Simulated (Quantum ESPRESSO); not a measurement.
# BaO (Fm-3m): converging a phonon run, part 3 of 8

Aim: how the phonons of BaO (Fm-3m) move with one setting, and at what cost.

Quantum ESPRESSO 7.5; DFT LDA, scalar-relativistic, plane waves, PseudoDojo norm-conserving pseudopotentials.

So far. Step 6 (Modes with the sum rule): The rule moves no optical mode by more than 0.1 cm⁻¹. Step 7 (Modes along a direction of q (1 0 0)): The field moves one mode, from 98 to 403 cm⁻¹; the others stay. The relaxed cell has a = 5.452 Å (conventional setting).

The database entry behind the starting cell differs from later determinations by our own check (about 0.7 % short), so it need not match the best structure at ambient conditions.

### 11. Linear response at Γ, cutoff 42 Ry

It starts from a fresh copy of the ground state of step 10.

ph.in

```
phonons
&inputph
   prefix = 'x'
   outdir = './tmp'
   fildyn = 's.dyn'
   tr2_ph = 1.0d-18
   epsil = .true.
/
0.000000000000 0.000000000000 0.000000000000
```

The run is started by

```
$ OMP_NUM_THREADS=1 mpirun -n 8 ph.x -nk 8 -in ph.in > ph.out
```

Output:

```text
[banners, grids, parts of the stress and lines that vanish by symmetry left out]
[banner, memory and clock lines left out]
Program PHONON v.7.5

[...]
Exchange-correlation= PW
                           (   1   4   0   0   0   0   0)
[...]
kinetic-energy cut-off    =      42.0000  Ry
     charge density cut-off    =     168.0000  Ry
     convergence threshold     =      1.0E-18
[...]
Exchange-correlation= PW
                           (   1   4   0   0   0   0   0)
[...]
q = (   0.0000000   0.0000000   0.0000000 )
     49 Sym.Ops. (with q -> -q+G )
     G cutoff =  451.6954  (   9985 G-vectors)     FFT grid: ( 32, 32, 32)
     number of k points=    72
[...]
Mode symmetry, O_h (m-3m)  point group:
[...]
Dielectric constant
[...]
End of electric fields calculation
          Dielectric constant in cartesian axis
          (       4.355189078       0.000000000       0.000000000 )
[...]
Ey  (       -0.00000        2.78720        0.00000 )
      Ez  (       -0.00000        0.00000        2.78720 )
           atom    2  O     Mean Z*:       -2.77286
      Ex  (       -2.77286        0.00000        0.00000 )
      Ey  (        0.00000       -2.77286       -0.00000 )
      Ez  (        0.00000       -0.00000       -2.77286 )
          Effective charges Sum: Mean:        0.01434
[...]
Effective charges (d Force / dE) in cartesian axis with asr applied:
           atom    1  Ba    Mean Z*:        2.78003
[...]
atom    2  O     Mean Z*:       -2.78003
[...]
q = (    0.000000000   0.000000000   0.000000000 )
[...]
freq (    1) =      -0.168913 [THz] =      -5.634342 [cm-1]
     freq (    2) =      -0.168913 [THz] =      -5.634342 [cm-1]
     freq (    3) =      -0.168913 [THz] =      -5.634342 [cm-1]
     freq (    4) =       3.083811 [THz] =     102.864876 [cm-1]
     freq (    5) =       3.083811 [THz] =     102.864876 [cm-1]
     freq (    6) =       3.083811 [THz] =     102.864876 [cm-1]
[...]
Mode symmetry, O_h (m-3m)  point group:
     freq (   1-   3) =         -5.6  [cm-1]   --> T_1u G_15  G_4- I
     freq (   4-   6) =        102.9  [cm-1]   --> T_1u G_15  G_4- I
```

The job ended after 53 s (8 MPI ranks of Intel Xeon at 2.70GHz, shared host).

### 12. Ground state, cutoff 55 Ry

scf.in

```
&control
   calculation = 'scf'
   prefix = 'x'
   outdir = './tmp'
   pseudo_dir = './pseudo'
   tprnfor = .true.
   tstress = .true.
/
&system
   ibrav = 2
   celldm(1) = 10.30262882
   nat = 2
   ntyp = 2
   ecutwfc = 55.0
   occupations = 'fixed'
   nbnd = 10
/
&electrons
   conv_thr = 1.0d-12
   mixing_beta = 0.7
   electron_maxstep = 100
/
ATOMIC_SPECIES
 Ba    137.3270  Ba.upf
 O      15.9990  O.upf
ATOMIC_POSITIONS crystal
 Ba     0.000000000   0.000000000   0.000000000
 O      0.500000000   0.500000000   0.500000000
K_POINTS automatic
 12 12 12 0 0 0
```

The run is started by

```
$ OMP_NUM_THREADS=1 mpirun -n 8 pw.x -nk 8 -in scf.in > scf.out
```

Output:

```text
[banners, grids, parts of the stress and lines that vanish by symmetry left out]
[banner, memory and clock lines left out]
Program PWSCF v.7.5

[...]
kinetic-energy cutoff     =      55.0000  Ry
     charge density cutoff     =     220.0000  Ry
     scf convergence threshold =      1.0E-12
[...]
Exchange-correlation= SLA  PW   NOGX NOGC
                           (   1   4   0   0   0   0   0)
[...]
48 Sym. Ops., with inversion, found
[...]
number of k points=    72
[...]
End of self-consistent calculation
[...]
highest occupied, lowest unoccupied level (ev):     8.9616   10.6551
!    total energy              =     -89.55332112 Ry
[...]
convergence has been achieved in  17 iterations
[...]
atom    1 type  1   force =    -0.00000000   -0.00000000    0.00000000
     atom    2 type  2   force =     0.00000000    0.00000000    0.00000000
     Total force =     0.000000     Total SCF correction =     0.000000
[...]
total   stress  (Ry/bohr**3)                   (kbar)     P=      -72.03
[...]
XML data file, charge density, pseudopotentials, collected wavefunctions
```

Run time: 8.7 s. Hardware: 8 MPI ranks.

### 13. Zone-centre response, cutoff 55 Ry

It starts from a fresh copy of the ground state of step 12.

ph.in is that of step 11.

The run is started by

```
$ OMP_NUM_THREADS=1 mpirun -n 8 ph.x -nk 8 -in ph.in > ph.out
```

Output:

```text
[banners, grids, parts of the stress and lines that vanish by symmetry left out]
[banner, memory and clock lines left out]
Program PHONON v.7.5

[...]
Exchange-correlation= PW
                           (   1   4   0   0   0   0   0)
[...]
kinetic-energy cut-off    =      55.0000  Ry
     charge density cut-off    =     220.0000  Ry
     convergence threshold     =      1.0E-18
[...]
Exchange-correlation= PW
                           (   1   4   0   0   0   0   0)
[...]
q = (   0.0000000   0.0000000   0.0000000 )
     49 Sym.Ops. (with q -> -q+G )
     G cutoff =  591.5059  (  15065 G-vectors)     FFT grid: ( 36, 36, 36)
     number of k points=    72
[...]
Mode symmetry, O_h (m-3m)  point group:
[...]
Dielectric constant
[...]
End of electric fields calculation
          Dielectric constant in cartesian axis
          (       4.330828533      -0.000000000      -0.000000000 )
[...]
Ey  (        0.00000        2.79464        0.00000 )
      Ez  (       -0.00000        0.00000        2.79464 )
           atom    2  O     Mean Z*:       -2.79475
      Ex  (       -2.79475       -0.00000       -0.00000 )
      Ey  (       -0.00000       -2.79475       -0.00000 )
      Ez  (       -0.00000       -0.00000       -2.79475 )
          Effective charges Sum: Mean:       -0.00011
[...]
Effective charges (d Force / dE) in cartesian axis with asr applied:
           atom    1  Ba    Mean Z*:        2.79469
[...]
atom    2  O     Mean Z*:       -2.79469
[...]
q = (    0.000000000   0.000000000   0.000000000 )
[...]
freq (    1) =      -0.098606 [THz] =      -3.289150 [cm-1]
     freq (    2) =      -0.098606 [THz] =      -3.289150 [cm-1]
     freq (    3) =      -0.098606 [THz] =      -3.289150 [cm-1]
     freq (    4) =       2.901746 [THz] =      96.791818 [cm-1]
     freq (    5) =       2.901746 [THz] =      96.791818 [cm-1]
     freq (    6) =       2.901746 [THz] =      96.791818 [cm-1]
[...]
Mode symmetry, O_h (m-3m)  point group:
     freq (   1-   3) =         -3.3  [cm-1]   --> T_1u G_15  G_4- I
     freq (   4-   6) =         96.8  [cm-1]   --> T_1u G_15  G_4- I
```

Wall time 84 s (8 MPI ranks); 11 min of CPU time.

### 14. Self-consistent run for the response, cutoff 67 Ry

Edit scf.in of step 12 so:

```diff
@@ -13,3 +13,3 @@
    ntyp = 2
-   ecutwfc = 55.0
+   ecutwfc = 67.0
    occupations = 'fixed'
```

The run is started by

```
$ OMP_NUM_THREADS=1 mpirun -n 8 pw.x -nk 8 -in scf.in > scf.out
```

Output:

```text
[banners, grids, parts of the stress and lines that vanish by symmetry left out]
[banner, memory and clock lines left out]
Program PWSCF v.7.5

[...]
kinetic-energy cutoff     =      67.0000  Ry
     charge density cutoff     =     268.0000  Ry
     scf convergence threshold =      1.0E-12
[...]
Exchange-correlation= SLA  PW   NOGX NOGC
                           (   1   4   0   0   0   0   0)
[...]
48 Sym. Ops., with inversion, found
[...]
number of k points=    72
[...]
End of self-consistent calculation
[...]
highest occupied, lowest unoccupied level (ev):     8.9548   10.6526
!    total energy              =     -89.57318681 Ry
[...]
convergence has been achieved in  17 iterations
[...]
atom    1 type  1   force =     0.00000000    0.00000000    0.00000000
     atom    2 type  2   force =     0.00000000    0.00000000   -0.00000000
     Total force =     0.000000     Total SCF correction =     0.000000
[...]
total   stress  (Ry/bohr**3)                   (kbar)     P=      -11.89
[...]
XML data file, charge density, pseudopotentials, collected wavefunctions
```

Elapsed: 11 s, on 8 MPI ranks; 89 s of CPU time.

### 15. Zone-centre response, cutoff 67 Ry

It starts from a fresh copy of the ground state of step 14.

ph.in is that of step 13.

The run is started by

```
$ OMP_NUM_THREADS=1 mpirun -n 8 ph.x -nk 8 -in ph.in > ph.out
```

Output:

```text
[banners, grids, parts of the stress and lines that vanish by symmetry left out]
[banner, memory and clock lines left out]
Program PHONON v.7.5

[...]
Exchange-correlation= PW
                           (   1   4   0   0   0   0   0)
[...]
kinetic-energy cut-off    =      67.0000  Ry
     charge density cut-off    =     268.0000  Ry
     convergence threshold     =      1.0E-18
[...]
Exchange-correlation= PW
                           (   1   4   0   0   0   0   0)
[...]
q = (   0.0000000   0.0000000   0.0000000 )
     49 Sym.Ops. (with q -> -q+G )
     G cutoff =  720.5617  (  20179 G-vectors)     FFT grid: ( 40, 40, 40)
     number of k points=    72
[...]
Mode symmetry, O_h (m-3m)  point group:
[...]
Dielectric constant
[...]
End of electric fields calculation
          Dielectric constant in cartesian axis
          (       4.328244269      -0.000000000       0.000000000 )
[...]
Ey  (       -0.00000        2.79614        0.00000 )
      Ez  (       -0.00000        0.00000        2.79614 )
           atom    2  O     Mean Z*:       -2.79680
      Ex  (       -2.79680       -0.00000       -0.00000 )
      Ey  (       -0.00000       -2.79680        0.00000 )
      Ez  (       -0.00000        0.00000       -2.79680 )
          Effective charges Sum: Mean:       -0.00066
[...]
Effective charges (d Force / dE) in cartesian axis with asr applied:
           atom    1  Ba    Mean Z*:        2.79647
[...]
atom    2  O     Mean Z*:       -2.79647
[...]
q = (    0.000000000   0.000000000   0.000000000 )
[...]
freq (    1) =      -0.025669 [THz] =      -0.856242 [cm-1]
     freq (    2) =      -0.025669 [THz] =      -0.856242 [cm-1]
     freq (    3) =      -0.025669 [THz] =      -0.856242 [cm-1]
     freq (    4) =       2.925692 [THz] =      97.590568 [cm-1]
     freq (    5) =       2.925692 [THz] =      97.590568 [cm-1]
     freq (    6) =       2.925692 [THz] =      97.590568 [cm-1]
[...]
Mode symmetry, O_h (m-3m)  point group:
     freq (   1-   3) =         -0.9  [cm-1]   --> T_1u G_15  G_4- I
     freq (   4-   6) =         97.6  [cm-1]   --> T_1u G_15  G_4- I
```

It took 1.7 min on 8 MPI ranks; 14 min of CPU time.

The highest optical mode without the LO-TO term lies at 97.6 cm⁻¹, +0.8 from the run before.

### 16. Linear response at Γ, cutoff 84 Ry

It starts from a fresh copy of the ground state of step 4.

ph.in is that of step 15.

Output:

```text
[banners, grids, parts of the stress and lines that vanish by symmetry left out]
[banner, memory and clock lines left out]
Program PHONON v.7.5

[...]
Exchange-correlation= PW
                           (   1   4   0   0   0   0   0)
[...]
kinetic-energy cut-off    =      84.0000  Ry
     charge density cut-off    =     336.0000  Ry
     convergence threshold     =      1.0E-18
[...]
Exchange-correlation= PW
                           (   1   4   0   0   0   0   0)
[...]
q = (   0.0000000   0.0000000   0.0000000 )
     49 Sym.Ops. (with q -> -q+G )
     G cutoff =  903.3908  (  28475 G-vectors)     FFT grid: ( 45, 45, 45)
     number of k points=    72
[...]
Mode symmetry, O_h (m-3m)  point group:
[...]
Dielectric constant
[...]
End of electric fields calculation
          Dielectric constant in cartesian axis
          (       4.328509947       0.000000000       0.000000000 )
[...]
Ey  (        0.00000        2.79628       -0.00000 )
      Ez  (        0.00000       -0.00000        2.79628 )
           atom    2  O     Mean Z*:       -2.79645
      Ex  (       -2.79645        0.00000        0.00000 )
      Ey  (        0.00000       -2.79645        0.00000 )
      Ez  (       -0.00000       -0.00000       -2.79645 )
          Effective charges Sum: Mean:       -0.00016
[...]
Effective charges (d Force / dE) in cartesian axis with asr applied:
           atom    1  Ba    Mean Z*:        2.79637
[...]
atom    2  O     Mean Z*:       -2.79637
[...]
q = (    0.000000000   0.000000000   0.000000000 )
[...]
freq (    1) =       0.024869 [THz] =       0.829556 [cm-1]
     freq (    2) =       0.024869 [THz] =       0.829556 [cm-1]
     freq (    3) =       0.024869 [THz] =       0.829556 [cm-1]
     freq (    4) =       2.935693 [THz] =      97.924181 [cm-1]
     freq (    5) =       2.935693 [THz] =      97.924181 [cm-1]
     freq (    6) =       2.935693 [THz] =      97.924181 [cm-1]
[...]
Mode symmetry, O_h (m-3m)  point group:
     freq (   1-   3) =          0.8  [cm-1]   --> T_1u G_15  G_4- I
     freq (   4-   6) =         97.9  [cm-1]   --> T_1u G_15  G_4- I
```

Elapsed: 3 min, on 8 MPI ranks.

The highest optical mode without the LO-TO term lies at 97.9 cm⁻¹, +0.3 from the run before.

### 17. Ground state, cutoff 105 Ry

Edit scf.in of step 14 so:

```diff
@@ -13,3 +13,3 @@
    ntyp = 2
-   ecutwfc = 67.0
+   ecutwfc = 105.0
    occupations = 'fixed'
```

The run is started by

```
$ OMP_NUM_THREADS=1 mpirun -n 8 pw.x -nk 8 -in scf.in > scf.out
```

Output:

```text
[banners, grids, parts of the stress and lines that vanish by symmetry left out]
[banner, memory and clock lines left out]
Program PWSCF v.7.5

[...]
kinetic-energy cutoff     =     105.0000  Ry
     charge density cutoff     =     420.0000  Ry
     scf convergence threshold =      1.0E-12
[...]
Exchange-correlation= SLA  PW   NOGX NOGC
                           (   1   4   0   0   0   0   0)
[...]
48 Sym. Ops., with inversion, found
[...]
number of k points=    72
[...]
End of self-consistent calculation
[...]
highest occupied, lowest unoccupied level (ev):     8.9548   10.6523
!    total energy              =     -89.57548031 Ry
[...]
convergence has been achieved in  18 iterations
[...]
atom    1 type  1   force =     0.00000000    0.00000000   -0.00000000
     atom    2 type  2   force =     0.00000000   -0.00000000    0.00000000
     Total force =     0.000000     Total SCF correction =     0.000000
[...]
total   stress  (Ry/bohr**3)                   (kbar)     P=        0.08
[...]
XML data file, charge density, pseudopotentials, collected wavefunctions
```

Wall time 18 s (8 MPI ranks); 2.4 min of CPU time.

### 18. Linear response at Γ, cutoff 105 Ry

It starts from a fresh copy of the ground state of step 17.

ph.in is that of step 16.

The run is started by

```
$ OMP_NUM_THREADS=1 mpirun -n 8 ph.x -nk 8 -in ph.in > ph.out
```

Output:

```text
[banners, grids, parts of the stress and lines that vanish by symmetry left out]
[banner, memory and clock lines left out]
Program PHONON v.7.5

[...]
Exchange-correlation= PW
                           (   1   4   0   0   0   0   0)
[...]
kinetic-energy cut-off    =     105.0000  Ry
     charge density cut-off    =     420.0000  Ry
     convergence threshold     =      1.0E-18
[...]
Exchange-correlation= PW
                           (   1   4   0   0   0   0   0)
[...]
q = (   0.0000000   0.0000000   0.0000000 )
     49 Sym.Ops. (with q -> -q+G )
     G cutoff = 1129.2385  (  39693 G-vectors)     FFT grid: ( 48, 48, 48)
     number of k points=    72
[...]
Mode symmetry, O_h (m-3m)  point group:
[...]
Dielectric constant
[...]
End of electric fields calculation
          Dielectric constant in cartesian axis
          (       4.328523543      -0.000000000      -0.000000000 )
[...]
Ey  (        0.00000        2.79628        0.00000 )
      Ez  (       -0.00000        0.00000        2.79628 )
           atom    2  O     Mean Z*:       -2.79640
      Ex  (       -2.79640       -0.00000       -0.00000 )
      Ey  (       -0.00000       -2.79640        0.00000 )
      Ez  (       -0.00000        0.00000       -2.79640 )
          Effective charges Sum: Mean:       -0.00012
[...]
Effective charges (d Force / dE) in cartesian axis with asr applied:
           atom    1  Ba    Mean Z*:        2.79634
[...]
atom    2  O     Mean Z*:       -2.79634
[...]
q = (    0.000000000   0.000000000   0.000000000 )
[...]
freq (    1) =       0.028523 [THz] =       0.951409 [cm-1]
     freq (    2) =       0.028523 [THz] =       0.951409 [cm-1]
     freq (    3) =       0.028523 [THz] =       0.951409 [cm-1]
     freq (    4) =       2.935944 [THz] =      97.932543 [cm-1]
     freq (    5) =       2.935944 [THz] =      97.932543 [cm-1]
     freq (    6) =       2.935944 [THz] =      97.932543 [cm-1]
[...]
Mode symmetry, O_h (m-3m)  point group:
     freq (   1-   3) =          1.0  [cm-1]   --> T_1u G_15  G_4- I
     freq (   4-   6) =         97.9  [cm-1]   --> T_1u G_15  G_4- I
```

Run time: 3.4 min. Hardware: 8 MPI ranks.

The highest optical mode without the LO-TO term lies at 97.9 cm⁻¹, +0.0 from the run before.

### 19. The series together: ecutwfc

No sum rule. Series, by row:

| ecutwfc (Ry) | mode 1 (cm⁻¹) | mode 2 (cm⁻¹) | mode 3 (cm⁻¹) | mode 4 (cm⁻¹) | mode 5 (cm⁻¹) | mode 6 (cm⁻¹) | mean ε∞ | pressure (GPa) | CPU time (s) |
| --- | --- | --- | --- | --- | --- | --- | --- | --- | --- |
| 29 | -105.5 | -105.5 | -105.5 | 20.81 | 20.81 | 20.81 | 4.565 | -68.68 | 244.6 |
| 42 | -5.63 | -5.63 | -5.63 | 102.9 | 102.9 | 102.9 | 4.355 | -28.06 | 457.2 |
| 55 | -3.29 | -3.29 | -3.29 | 96.79 | 96.79 | 96.79 | 4.331 | -7.2 | 731.4 |
| 67 | -0.86 | -0.86 | -0.86 | 97.59 | 97.59 | 97.59 | 4.328 | -1.19 | 911.3 |
| 84 | 0.83 | 0.83 | 0.83 | 97.92 | 97.92 | 97.92 | 4.329 | -0.01 | 1586 |
| 105 | 0.95 | 0.95 | 0.95 | 97.93 | 97.93 | 97.93 | 4.329 | 0.01 | 1774 |

Shifts of the modes along the series. Frequency less that of the tightest run, optical mode 1 against ecutwfc:

| ecutwfc (Ry) | frequency less that of the tightest run, optical mode 1 (cm⁻¹) |
| --- | --- |
| 29.0 | -203 |
| 42.0 | 4.93 |
| 55.0 | -1.14 |
| 67.0 | -0.34 |
| 84.0 | -0.01 |
| 105.0 | 0 |

The loosest runs are far off; in its optical modes the run next to the reference lies 0.01 cm⁻¹ from it.

### 20. Ground state, k mesh 2×2×2

Edit scf.in of step 17 so:

```diff
@@ -13,3 +13,3 @@
    ntyp = 2
-   ecutwfc = 105.0
+   ecutwfc = 84.0
    occupations = 'fixed'
@@ -29,2 +29,2 @@
 K_POINTS automatic
- 12 12 12 0 0 0
+ 2 2 2 0 0 0
```

The run is started by

```
$ OMP_NUM_THREADS=1 mpirun -n 8 pw.x -nk 2 -in scf.in > scf.out
```

Output:

```text
[banners, grids, parts of the stress and lines that vanish by symmetry left out]
[banner, memory and clock lines left out]
Program PWSCF v.7.5

[...]
kinetic-energy cutoff     =      84.0000  Ry
     charge density cutoff     =     336.0000  Ry
     scf convergence threshold =      1.0E-12
[...]
Exchange-correlation= SLA  PW   NOGX NOGC
                           (   1   4   0   0   0   0   0)
[...]
48 Sym. Ops., with inversion, found
[...]
number of k points=     3
[...]
End of self-consistent calculation
[...]
highest occupied, lowest unoccupied level (ev):     9.0823   10.6415
!    total energy              =     -89.56865827 Ry
[...]
convergence has been achieved in  18 iterations
[...]
atom    1 type  1   force =     0.00000000    0.00000000   -0.00000000
     atom    2 type  2   force =     0.00000000    0.00000000    0.00000000
     Total force =     0.000000     Total SCF correction =     0.000000
[...]
total   stress  (Ry/bohr**3)                   (kbar)     P=       -1.56
[...]
XML data file, charge density, pseudopotentials, collected wavefunctions
```

Run time: 2.8 s. Hardware: 8 MPI ranks.

[end of part 3 of 8]

[Host names and launcher messages were left out of these logs when they were recorded.]

[Logs are printed without paths, hosts, clocks, repeated set-up lines and the standing remarks that a program may print on its own settings, such as how far it seeks lower states.]

[Hosts, paths, dates, database ids (printed as entryN), source tags and the programs' standing remarks are cut or masked in the printed files.]
